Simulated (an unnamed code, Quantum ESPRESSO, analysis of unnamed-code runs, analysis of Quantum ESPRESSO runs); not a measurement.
**Local vibrational mode of the U centre (hydride ion on a halide site) in LiF (PBE) (Quantum ESPRESSO)**

Subject: U centre (hydride ion on a halide site) in LiF. Wanted: its local vibrational mode, in one set-up (PBE, GBRV 1.5 PBE, 64-site cell, PBE lattice, k: the zone centre alone, anharmonic cut along the mode, start relaxed with the unnamed code). The model is a cell of 64 host atoms with 1 F taken out and 1 H put in. The frequencies come from force constants among the defect atom and its neighbours, with the masses of the isotopes named.

**The experiment.** Threefold local mode of H-: 1024 cm⁻¹, by infrared absorption (4.2-77 K) (quoted in “Electronic Absorption and Internal and External Vibrational Data of Atomic and Molecular Ions Doped in Alkali Halide Crystals (NSRDS-NBS 52)”, 1974, S. C. Jain, A. V. R. Warrier, S. K. Agarwal, quoting earlier work (1969)). Threefold local mode of D-: 746 cm⁻¹, by infrared absorption (4.2-77 K) (quoted in “Electronic Absorption and Internal and External Vibrational Data of Atomic and Molecular Ions Doped in Alkali Halide Crystals (NSRDS-NBS 52)”, 1974, S. C. Jain, A. V. R. Warrier, S. K. Agarwal, quoting earlier work (1969)).

Method: Quantum ESPRESSO plane-wave DFT, PBE, GBRV 1.5 PBE potentials; relaxation of all atoms of a defect supercell, in Quantum ESPRESSO 7.5.

This is a report of a sequence of runs, with most program output left out.

## Step 1: Starting point

The cell holds 64 atoms: 32 Li, 31 F and 1 H. Its edges and angles: a = 8.131 Å, b = 8.131 Å, c = 8.131 Å, α = 90.0°, β = 90.0°, γ = 90.0°. It derives from LiF (space group Fm-3m). Nearest the centre at fractional (0.250, 0.500, 0.500): H31 at 0.00 Å, Li12 at 2.04 Å, Li19 at 2.04 Å, Li25 at 2.04 Å, Li57 at 2.04 Å, Li28 at 2.04 Å, Li27 at 2.04 Å, F14 at 2.87 Å.

The host's primitive cell comes from a first run (Quantum ESPRESSO plane-wave DFT, PBE, GBRV 1.5 PBE potentials; relaxation of cell and atoms of a defect-free cell): vectors of 2.875, 2.875 and 2.875 Å. That is 8.40 Å³ an atom, 2.8 % over the diffraction cell's volume. The supercell is built on it.

The start below was first relaxed with the unnamed code (plane-wave PAW DFT, PBE; 3.2 s).

## Step 2: Relaxation, charge 0

Every later number rests on the structure around the defect, so the atoms are relaxed at the host's lattice first.

File pw.in:

```
&CONTROL
  calculation = 'relax'
  prefix = 'pwscf'
  outdir = './tmp'
  pseudo_dir = './pseudo'
  tprnfor = .true.
  disk_io = 'low'
  nstep = 70
  forc_conv_thr = 0.00039
  etot_conv_thr = 0.0001
/
&SYSTEM
  ibrav = 0
  nat = 64
  ntyp = 3
  ecutwfc = 45
  ecutrho = 360
  nbnd = 161
  occupations = 'smearing'
  smearing = 'fd'
  degauss = 0.00073499
/
&ELECTRONS
  conv_thr = 6d-08
  electron_maxstep = 100
  mixing_beta = 0.5
/
&IONS
  ion_dynamics = 'bfgs'
/
ATOMIC_SPECIES
Li     6.9400 li_pbe_v1.4.uspp.F.UPF
F     18.9984 f_pbe_v1.4.uspp.F.UPF
H      1.0080 h_pbe_v1.4.uspp.F.UPF
CELL_PARAMETERS angstrom
   8.1305150920    0.0000000000    0.0000000000
   0.0000000000    8.1305150920    0.0000000000
   0.0000000000    0.0000000000    8.1305150920
ATOMIC_POSITIONS crystal
Li     0.0000006982    0.0000000000    0.0000000000
Li     0.0000370048    0.2500370048    0.2500370048
Li     0.2500000000    0.0000000000    0.2500425552
Li     0.2500000000    0.2500425552    0.0000000000
F      0.0000141558    0.0000000000    0.2500141558
F      0.0000141558    0.2500141558    0.0000000000
F      0.2500000000    0.0000000000    0.0000000000
F      0.2500000000    0.2500556999    0.2500556999
[... 52 atom lines left out ...]
F      0.4999443001    0.5000000000    0.7499443001
F      0.4999443001    0.7499443001    0.5000000000
F      0.7500000000    0.5000000000    0.5000000000
F      0.7500000000    0.7499858442    0.7499858442
K_POINTS gamma
```

The run is started by

```
$ OMP_NUM_THREADS=1 mpirun -n 4 pw.x -in pw.in > pw.out
```

No atom moved by 0.005 Å in the relaxation.

Neighbours of H31 at the end:

| atom | distance (Å) |
| --- | --- |
| Li12 | 2.037 |
| Li19 | 2.037 |
| Li25 | 2.037 |
| Li28 | 2.037 |
| Li27 | 2.037 |
| Li57 | 2.037 |
| F14 | 2.874 |
| F21 | 2.874 |
| F53 | 2.874 |
| F46 | 2.874 |
| F8 | 2.874 |
| F29 | 2.874 |
| F24 | 2.874 |
| F30 | 2.874 |
| F16 | 2.874 |
| F61 | 2.874 |

## Step 3: Atom Li12 moved by 0.015 A along x

Force constants come from the forces after small displacements; symmetry gives the rest. One such run is shown.

This step: Quantum ESPRESSO plane-wave DFT, PBE, GBRV 1.5 PBE potentials; single point of a defect supercell.

File pw.in:

```
&CONTROL
  calculation = 'scf'
  prefix = 'pwscf'
  outdir = './tmp'
  pseudo_dir = './pseudo'
  tprnfor = .true.
  disk_io = 'low'
/
&SYSTEM
  ibrav = 0
  nat = 64
  ntyp = 3
  ecutwfc = 45
  ecutrho = 360
  nbnd = 161
  occupations = 'smearing'
  smearing = 'fd'
  degauss = 0.00073499
/
&ELECTRONS
  conv_thr = 1d-10
  electron_maxstep = 100
  mixing_beta = 0.5
/
ATOMIC_SPECIES
Li     6.9400 li_pbe_v1.4.uspp.F.UPF
F     18.9984 f_pbe_v1.4.uspp.F.UPF
H      1.0080 h_pbe_v1.4.uspp.F.UPF
CELL_PARAMETERS angstrom
   8.1305150920    0.0000000000    0.0000000000
   0.0000000000    8.1305150920    0.0000000000
   0.0000000000    0.0000000000    8.1305150920
ATOMIC_POSITIONS crystal
Li     0.0000056377    0.0000000000    0.0000000000
Li     0.0000913078    0.2500913078    0.2500913078
[... 9 atom lines left out ...]
Li     0.2518449016    0.2494688708    0.5000000000
[... 1 atom line left out ...]
F      0.0000801514    0.2500801514    0.5000000000
[... 4 atom lines left out ...]
Li     0.2500000000    0.5000000000    0.2494688708
[... 1 atom line left out ...]
F      0.0000801514    0.5000000000    0.2500801514
[... 3 atom lines left out ...]
Li    -0.0005311292    0.5000000000    0.5000000000
[... 1 atom line left out ...]
Li     0.2500000000    0.5000000000    0.7505311292
Li     0.2500000000    0.7505311292    0.5000000000
[... 1 atom line left out ...]
F      0.0000801514    0.7499198486    0.5000000000
H      0.2500000000    0.5000000000    0.5000000000
[... 14 atom lines left out ...]
F      0.4999198486    0.2500801514    0.5000000000
[... 6 atom lines left out ...]
F      0.4999198486    0.5000000000    0.2500801514
[... 3 atom lines left out ...]
Li     0.5005311292    0.5000000000    0.5000000000
[... 6 atom lines left out ...]
F      0.7500000000    0.7499666213    0.7499666213
K_POINTS gamma
```

The run is started by

```
$ OMP_NUM_THREADS=1 pw.x -in pw.in > pw.out
```

## Step 4: Local vibrational modes

Analysis of the runs above: force constants by central differences of Quantum ESPRESSO plane-wave DFT, PBE, GBRV 1.5 PBE potentials forces among the atoms nearest to a defect, the others at rest.

The modes with the largest weight on the probed atoms (the light atom of a pair), for the masses of each isotope. Modes of the displaced atoms (local only where they lie over the host's phonons):

| isotopes | mode (cm⁻¹) | share of the defect atoms |
| --- | --- | --- |
| H | 939.5 | 0.984 |
| H | 939.5 | 0.984 |
| H | 939.5 | 0.984 |
| D | 670.9 | 0.954 |
| D | 670.9 | 0.954 |
| D | 670.9 | 0.954 |

## Step 5: Point 1 along the mode

A light atom samples the curved part of its well, so the energy is mapped along the mode and the one-dimensional Schrödinger equation solved on it.

This step: Quantum ESPRESSO plane-wave DFT, PBE, GBRV 1.5 PBE potentials; single point of a defect supercell.

Changes to pw.in since step 3:

```diff
@@ -20,3 +20,3 @@
 &ELECTRONS
-  conv_thr = 1d-10
+  conv_thr = 6d-08
   electron_maxstep = 100
@@ -36,3 +36,3 @@
 [... 9 atom lines left out ...]
-Li     0.2518449016    0.2494688708    0.5000000000
+Li     0.2500000000    0.2494510683    0.4984430645
 [... 1 atom line left out ...]
@@ -40,3 +40,3 @@
 [... 4 atom lines left out ...]
-Li     0.2500000000    0.5000000000    0.2494688708
+Li     0.2500000000    0.5005837081    0.2495163556
 [... 1 atom line left out ...]
@@ -44,9 +44,9 @@
 [... 3 atom lines left out ...]
-Li    -0.0005311292    0.5000000000    0.5000000000
+Li    -0.0005311292    0.5005837081    0.4984430645
 [... 1 atom line left out ...]
-Li     0.2500000000    0.5000000000    0.7505311292
-Li     0.2500000000    0.7505311292    0.5000000000
+Li     0.2500000000    0.5005837081    0.7505786140
+Li     0.2500000000    0.7505133267    0.4984430645
 [... 1 atom line left out ...]
 F      0.0000801514    0.7499198486    0.5000000000
-H      0.2500000000    0.5000000000    0.5000000000
+H      0.2500000000    0.4757505869    0.5646809156
 [... 14 atom lines left out ...]
@@ -56,3 +56,3 @@
 [... 3 atom lines left out ...]
-Li     0.5005311292    0.5000000000    0.5000000000
+Li     0.5005311292    0.5005837081    0.4984430645
 [... 6 atom lines left out ...]
```

## Step 6: Anharmonic fundamental

Analysis of the runs above: one-dimensional Schroedinger equation on a polynomial through Quantum ESPRESSO plane-wave DFT, PBE, GBRV 1.5 PBE potentials energies along the local mode.

Energy against normal coordinate:

| normal coordinate (amu½ Å) | energy (eV) |
| --- | --- |
| -0.568 | 0.608 |
| -0.417 | 0.305 |
| -0.284 | 0.136 |
| -0.142 | 0.0331 |
| 0.000 | 0 |
| 0.142 | 0.0331 |
| 0.284 | 0.136 |
| 0.417 | 0.305 |
| 0.568 | 0.608 |
| 0.720 | 1.06 |

## Step 7: Outcome

- distance from the defect atom to its nearest neighbour: 2.037 Å
- threefold local mode of H-: 964 cm⁻¹
- threefold local mode of D-: 683 cm⁻¹

**Reading.** Threefold local mode of H-: computed 964 cm⁻¹, measured 1024 cm⁻¹; 60 cm⁻¹ (6 %) below the measurement. Threefold local mode of D-: computed 683 cm⁻¹, measured 746 cm⁻¹; 63 cm⁻¹ (8 %) below the measurement. The anharmonic cut moves the threefold local mode of H- from 940 to 964 cm⁻¹; a straight cut leaves out the coupling to the other modes. The ion's well is wide, so the mode is sensitive to the lattice constant, one possible source of the difference. Only the named neighbours move, so modes near the host's band are approximate. Limits: the zone centre alone is a coarse sampling for this cell; the periodic copies of the defect are only 8.1 Å apart.

[Logs are printed without paths, hosts, clocks, repeated set-up lines and the standing remarks that a program may print on its own settings, such as how far it seeks lower states.]

[Hosts, paths, dates, database ids (printed as entryN), source tags and the programs' standing remarks are cut or masked in the printed files.]

[For some hosts the program warned that the k-mesh of the response run may be too coarse for force constants and the static dielectric constant; such warnings are not shown here.]
